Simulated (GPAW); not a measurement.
Planning a run of GPAW 26.7.0 on NaNbSe2 (P6_3/mmc). The input:

```python
import json
import numpy as np
from gpaw.mpi import world
from gpaw.response.g0w0 import G0W0

gw = G0W0('full.gpw',
    filename='gw',
    kpts=[0, 1, 2],
    bands=(30, 34),
    ecut=100.0,
    integrate_gamma='WS',
    ppa=True,
    ecut_extrapolation=True)
gw.calculate()
res = {mode: {k: v for k, v in r.items() if k != 'sigma_eskwn'}
       for mode, r in gw.all_results.items()}

if world.rank == 0:
    with open('result.json', 'w') as f:
        json.dump(res, f, default=lambda x: x.tolist())
```

```sh
mpirun -n 4 gpaw python run.py
```

The stored states that it reads are on a 3×3×1 mesh. Symmetry: P6_3/mmc, No. 194, hexagonal system. The conventional cell has a = 3.476 Å, b = 3.476 Å, c = 15.366 Å, α = 90.00°, β = 90.00°, γ = 120.00°. Na has 6 Se at 2.95 Å nearest. Nearest to Nb lie 6 Se at 2.61 Å. Nearest to Se lie 3 Nb at 2.61 Å and 3 Na at 2.95 Å. Farther neighbours and most contacts between anions are not listed.

**Question.** Estimate wall time and host memory on 4 MPI ranks of Arm Neoverse V2, shared host.

It took 2.2 min; on shared hardware allow 65 s to 4.3 min. Peak host memory was 2.4 GiB.

The screening grows as filled bands × empty bands × pairs of k points, times the square of the screening basis for the matrix.

[Paths, hosts, dates, memory and timing lines, banners, echoed tables and standing remarks are left out of the program output.]

[Logs are printed without paths, hosts, clocks, repeated set-up lines and the standing remarks that a program may print on its own settings, such as how far it seeks lower states.]

[Runs of the session that timed out or met a known fault of the program may be left out.]

[Hosts, paths, dates, database ids (printed as entryN), source tags and the programs' standing remarks are cut or masked in the printed files.]
